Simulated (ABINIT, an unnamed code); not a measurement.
# A GW chain in ABINIT: AlAs (F-43m)

Aim: the G0W0 gap of AlAs (F-43m) on PBE, step by step.

Calculated with ABINIT 10.8.3; PBE and many-body steps on it, plane waves.

**Experimental background.**

- Gap 3.018 eV: lowest direct gap at Gamma; earlier measurement quoted from literature, technique not stated; 300 K; bulk crystal (pure AlAs, literature value used as model input) (quoted in “Simultaneous Measurement of Mid-Infrared Refractive Indices in Thin-Film Heterostructures: Methodology and Results for GaAs/AlGaAs”, 2023, arxiv:2301.08293).

## (1) Starting point

The structure is cubic, space group F-43m (No. 216). The conventional cell has a = 5.661 Å, b = 5.661 Å, c = 5.661 Å, α = 90.00°, β = 90.00°, γ = 90.00°. Al has 4 As at 2.45 Å nearest. As has 4 Al at 2.45 Å nearest. Farther neighbours are not listed.

The cell and positions come from the Crystallography Open Database and are kept as given unless a step says otherwise.

## (2) Ground state

This step: ABINIT 10.8.3; DFT, PBE, plane waves, norm-conserving pseudopotentials.

The ground-state density comes first.

File run.abi:

```
acell 3*1.0 Angstrom
rprim 
  0.000000000000 2.830400000000 2.830400000000
  2.830400000000 0.000000000000 2.830400000000
  2.830400000000 2.830400000000 -0.000000000000
ntypat 2
znucl 13 33
natom 2
typat 1 2
xred 
  0.000000000000 0.000000000000 0.000000000000
  0.250000000000 0.250000000000 0.250000000000
pp_dirpath "pseudos"
pseudos "Al.upf, As.upf"
ecut 38
ngkpt 6 6 6
nshiftk 1
shiftk 0 0 0
kptopt 1
chksymbreak 0
nband 14
occopt 1
tolvrs 1e-10
nstep 60
prtwf 0
optforces 0
optstress 0
indata_prefix "in"
outdata_prefix "out"
tmpdata_prefix "tmp"
```

On the command line:

```console
OMP_NUM_THREADS=1 mpirun -n 4 abinit run.abi > log
```

Numbers of over 12 decimals in the logs are rounded to 6 here.

The log of the run:

```text
.Version 10.8.3 of ABINIT. v10.8.2 released Aug 2026.

 Symmetries : space group F-4 3 m (#216); Bravais cF (face-center cubic)
================================================================================
 Values of the parameters that define the memory need of the present run
     intxc =       0    ionmov =       0      iscf =       7    lmnmax =       6
     lnmax =       6     mgfft =      45  mpssoang =       3    mqgrid =    3001
     natom =       2  nloc_mem =       1    nspden =       1   nspinor =       1
    nsppol =       1      nsym =      24    n1xccc =    2501    ntypat =       2
    occopt =       1   xclevel =       2
-    mband =          14        mffmem =           1         mkmem =           4
       mpw =        3455          nfft =       91125          nkpt =          16
================================================================================
  Rough estimation (10% accuracy) of disk space for files :
================================================================================

--------------------------------------------------------------------------------
------------- Echo of variables that govern the present computation ------------
--------------------------------------------------------------------------------
 -outvars: echo values of preprocessed input variables --------
            acell      1.8897261259E+00  1.8897261259E+00  1.8897261259E+00 Bohr

      chksymbreak           0
             ecut      3.80000000E+01 Hartree
-          fftalg         312

              ixc     -101130
              kpt      0.00000000E+00  0.00000000E+00  0.00000000E+00
                       1.66666667E-01  0.00000000E+00  0.00000000E+00
                       3.33333333E-01  0.00000000E+00  0.00000000E+00
                       5.00000000E-01  0.00000000E+00  0.00000000E+00
                       1.66666667E-01  1.66666667E-01  0.00000000E+00
                       3.33333333E-01  1.66666667E-01  0.00000000E+00
                       5.00000000E-01  1.66666667E-01  0.00000000E+00
                      -3.33333333E-01  1.66666667E-01  0.00000000E+00
                      -1.66666667E-01  1.66666667E-01  0.00000000E+00
   [... 5 further rows ...]
                      -3.33333333E-01  3.33333333E-01  1.66666667E-01
                      -3.33333333E-01  5.00000000E-01  1.66666667E-01
         kptrlatt        6    0    0      0    6    0      0    0    6
          kptrlen      4.53850618E+01
P           mkmem           4
            natom           2
            nband          14
            ngfft          45      45      45
             nkpt          16
            nstep          60
             nsym          24
           ntypat           2
              occ      2.000000  2.000000  2.000000  2.000000  2.000000  2.000000
                       2.000000  2.000000  2.000000  0.000000  0.000000  0.000000
                       0.000000  0.000000
        optforces           0
        optstress           0
            prtwf           0
            rprim      0.0000000000E+00  2.8304000000E+00  2.8304000000E+00
[...]
spgroup         216

           tolvrs      1.00000000E-10

             xred      0.0000000000E+00  0.0000000000E+00  0.0000000000E+00
[...]
znucl       13.00000   33.00000

================================================================================

 chkinp: Checking input parameters for consistency.

================================================================================
== DATASET  1 ==================================================================
-   mpi_nproc: 4, omp_nthreads: 1 (-1 if OMP is not activated)

--- !DatasetInfo
iteration_state: {dtset: 1, }
dimensions: {natom: 2, nkpt: 16, mband: 14, nsppol: 1, nspinor: 1, nspden: 1, mpw: 3455, }
cutoff_energies: {ecut:  38.0, pawecutdg:  -1.0, }
electrons: {nelect:   1.80000000E+01, charge:   0.00000000E+00, occopt:   1.00000000E+00, tsmear:   1.00000000E-02, }

 Real(R)+Recip(G) space primitive vectors, cartesian coordinates (Bohr,Bohr^-1):
 R(1)=  0.0000000  5.3486808  5.3486808  G(1)= -0.0934810  0.0934810  0.0934810
 R(2)=  5.3486808  0.0000000  5.3486808  G(2)=  0.0934810 -0.0934810  0.0934810
 R(3)=  5.3486808  5.3486808  0.0000000  G(3)=  0.0934810  0.0934810 -0.0934810
 Unit cell volume ucvol=  3.0603426E+02 bohr^3
 Angles (23,13,12)=  6.00000000E+01  6.00000000E+01  6.00000000E+01 degrees

 getcut: wavevector=  0.0000  0.0000  0.0000  ngfft=  45  45  45
         ecut(hartree)=     38.000   => boxcut(ratio)=   2.09621

--- Pseudopotential description ------------------------------------------------
- Al Generated using ONCVPSP code by D. R. Hamann
- 13.00000   3.00000  171031                  znucl, zion, pspdat
12 -101130 2 -1 1876                          pspcod,pspxc,lmax,lloc,mmax
     nproj     2     2     2
  pspatm : epsatm=    4.08140545
         --- l  ekb(1:nproj) -->
[...]
pspatm: atomic psp has been read  and splines computed

- As Generated using ONCVPSP code by D. R. Hamann
- 33.00000  15.00000  171031                  znucl, zion, pspdat
12 -101130 2 -1 1358                          pspcod,pspxc,lmax,lloc,mmax
     nproj     2     2     2
  pspatm : epsatm=   28.90894544
         --- l  ekb(1:nproj) -->
[...]
2  -10.035573   -4.078419
 pspatm: atomic psp has been read  and splines computed

   5.93826316E+02                                ecore*ucvol(ha*bohr**3)
--------------------------------------------------------------------------------

_setup2: Arith. and geom. avg. npw (full set) are    3419.949    3419.916

================================================================================

--- !BeginCycle
iteration_state: {dtset: 1, }
solver: {iscf: 7, nstep: 60, nline: 4, wfoptalg: 0, }
tolerances: {tolvrs: 1.00E-10, }

     iter   Etot(hartree)      deltaE(h)  residm     vres2
 ETOT  1  -107.14353865173    -1.071E+02 1.630E+00 4.199E+01
 ETOT  2  -108.39873008386    -1.255E+00 4.884E-02 1.474E+02
 ETOT  3  -108.41362755116    -1.490E-02 1.961E-02 3.934E+01
 ETOT  4  -108.41904231986    -5.415E-03 1.251E-03 2.015E-01
 ETOT  5  -108.41905902180    -1.670E-05 2.535E-04 2.506E-02
 ETOT  6  -108.41906182094    -2.799E-06 4.716E-05 1.423E-03
 ETOT  7  -108.41906197788    -1.569E-07 1.532E-05 1.159E-04
 ETOT  8  -108.41906199251    -1.463E-08 1.228E-05 1.699E-06
 ETOT  9  -108.41906199264    -1.289E-10 1.722E-05 4.514E-07
 ETOT 10  -108.41906199270    -5.900E-11 1.078E-05 1.182E-10
 ETOT 11  -108.41906199270    -7.105E-12 2.693E-05 2.892E-12

 At SCF step   11       vres2   =  2.89E-12 < tolvrs=  1.00E-10 =>converged.

--- !ResultsGS
iteration_state: {dtset: 1, }
comment   : Summary of ground state results
lattice_vectors:
- [  0.0000000,   5.3486808,   5.3486808, ]
- [  5.3486808,   0.0000000,   5.3486808, ]
- [  5.3486808,   5.3486808,  -0.0000000, ]
lattice_lengths: [   7.56418,    7.56418,    7.56418, ]
lattice_angles: [ 60.000,  60.000,  60.000, ] # degrees, (23, 13, 12)
lattice_volume:   3.0603426E+02
convergence: {deltae: -7.105E-12, res2:  2.892E-12, residm:  2.693E-05, diffor:  0.000E+00, }
etotal    :  -1.08419062E+02
entropy   :   0.00000000E+00
fermie    :   1.31275568E-01
cartesian_stress_tensor: null
pressure_GPa: null
xred      :
- [  0.0000E+00,   0.0000E+00,   0.0000E+00, Al]
- [  2.5000E-01,   2.5000E-01,   2.5000E-01, As]
cartesian_forces: null
force_length_stats: {min: null, max: null, mean: null, }

 Integrated electronic density in atomic spheres:
 ------------------------------------------------
 Atom  Sphere_radius  Integrated_density
    1        2.00000          0.89570238
    2        2.00000         12.42863373
================================================================================

 ----iterations are completed or convergence reached----

 Mean square residual over all n,k,spin=   13.389E-08; max=  26.933E-06
 reduced coordinates (array xred) for    2 atoms
       0.000000000000      0.000000000000      0.000000000000
       0.250000000000      0.250000000000      0.250000000000
 rms dE/dt=  0.0000E+00; max dE/dt=  0.0000E+00; dE/dt below (all hartree)
    1       0.000000000000      0.000000000000      0.000000000000
    2       0.000000000000      0.000000000000      0.000000000000

 cartesian coordinates (angstrom) at end:
    1      0.000000     0.000000     0.000000
    2      1.415200     1.415200     1.415200
 length scales=  1.889726125908  1.889726125908  1.889726125908 bohr
              =  1.000000000000  1.000000000000  1.000000000000 angstroms
 prteigrs : about to open file out_EIG
 Fermi (or HOMO) energy (hartree) =   0.13128   Average Vxc (hartree)=  -0.34166
 Eigenvalues (hartree) for nkpt=  16  k points:
 kpt#   1, nband= 14, wtk=  0.00463, kpt=  0.0000  0.0000  0.0000 (reduced coord)
  -1.13499   -1.13499   -1.13499   -1.13458   -1.13458   -0.30493    0.13128    0.13128
   0.13128    0.20643    0.28906    0.28906    0.28906    0.46354
 prteigrs : prtvol=0 or 1, do not print more k-points.

--- !EnergyTerms
iteration_state     : {dtset: 1, }
comment             : Components of total free energy in Hartree
kinetic             :  7.70070783171662E+01
hartree             :  3.74612051938251E+01
xc                  : -2.48544970229680E+01
Ewald energy        : -5.35193629854688E+01
psp_core            :  1.94039164300803E+00
local_psp           : -9.46058202986568E+01
non_local_psp       : -5.18480568396099E+01
total_energy        : -1.08419061992704E+02
total_energy_eV     : -2.95023297231043E+03
band_energy         : -1.16694165101506E+01

== END DATASET(S) ==============================================================
================================================================================

 -outvars: echo values of variables after computation  --------
           etotal     -1.0841906199E+02
            nband          14
             nkpt          16
          spgroup         216
 [... the other variables as echoed above ...]

 Calculation completed.
```

Wall time 11 s (4 MPI ranks of Arm Neoverse V1, shared host); peak memory 0.32 GiB; 45 s of CPU time.

Numbers from this step:

```
total energy               : -2950.2330 eV
gap                        : 1.436 eV
k of the valence top       : 0, 0, 0
k of the conduction bottom : 0.5, 0.5, 0
least direct gap           : 2.045 eV
```

The gap is indirect, with the least direct gap 0.61 eV higher.

(Part 1 of 3 ends here.)

[Paths, hosts, dates, memory and timing lines, banners, echoed tables and standing remarks are left out of the program output.]

[Logs are printed without paths, hosts, clocks, repeated set-up lines and the standing remarks that a program may print on its own settings, such as how far it seeks lower states.]

[Runs of the session that timed out or met a known fault of the program may be left out.]

[Hosts, paths, dates, database ids (printed as entryN), source tags and the programs' standing remarks are cut or masked in the printed files.]

[G0W0 gaps are taken among the corrected bands and points alone; a level outside them can change the order at an edge.]

[Where the unnamed code stands beside ABINIT at settings called matched, ABINIT's density can come from a denser mesh and the files from another edition; pairs whose starting gaps differed by over 0.03 eV were left out, so agreement reads better than it is.]
